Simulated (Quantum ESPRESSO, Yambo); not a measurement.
AlN (P6_3mc), treated twice.

The database entry behind the starting cell differs from later determinations by our own check (inner coordinate u about 0.002 short), so it need not match the best structure at ambient conditions.

```
Al N
1.0
     3.11300    0.00000    0.00000
    -1.55650    2.69594    0.00000
     0.00000    0.00000    4.98100
Al N
2 2
Direct
  0.33333 0.66667 0.00000
  0.66667 0.33333 0.50000
  0.33333 0.66667 0.38000
  0.66667 0.33333 0.88000
```

The cell and positions come from the Crystallography Open Database and are kept as given unless a step says otherwise.

The first (Yambo, G0W0 on PBE, norm-conserving files, 6×6×4 mesh, 117 bands, screening to 142.9 eV, Godby-Needs plasmon pole) moved the gap on the mesh from 4.22 eV to 5.54 eV.

**Question.** What gap does the second give (Yambo, one-shot Hartree-Fock on PBE, norm-conserving files, 6×6×4 mesh, 117 bands, static)?

12.54 eV, that is +6.99 eV from the first. Without screening, exchange opens the gap far too much.

Measured cost of this study's runs, whether or not they are used above (AlN, 4 atoms, k-mesh 6×6×4, cutoff 72 Ry), all on 4 MPI ranks of Arm Neoverse V1, shared host:

| program | run | level | bands | screening cutoff | frequencies | wall time |
| --- | --- | --- | --- | --- | --- | --- |
| Quantum ESPRESSO's pw.x | SCF | PBE | – | – | – | 5.9 s |
| Quantum ESPRESSO's pw.x | states at fixed density | PBE | 276 | – | – | 57 s |

Each time is that of one step. Some steps read the files of earlier runs, which need not all be listed here.

[Paths, hosts, dates, memory and timing lines, banners, echoed tables and standing remarks are left out of the program output.]

[Logs are printed without paths, hosts, clocks, repeated set-up lines and the standing remarks that a program may print on its own settings, such as how far it seeks lower states.]

[Runs of the session that timed out or met a known fault of the program may be left out.]

[Hosts, paths, dates, database ids (printed as entryN), source tags and the programs' standing remarks are cut or masked in the printed files.]

[This study's Quantum ESPRESSO runs used version 7.5.]
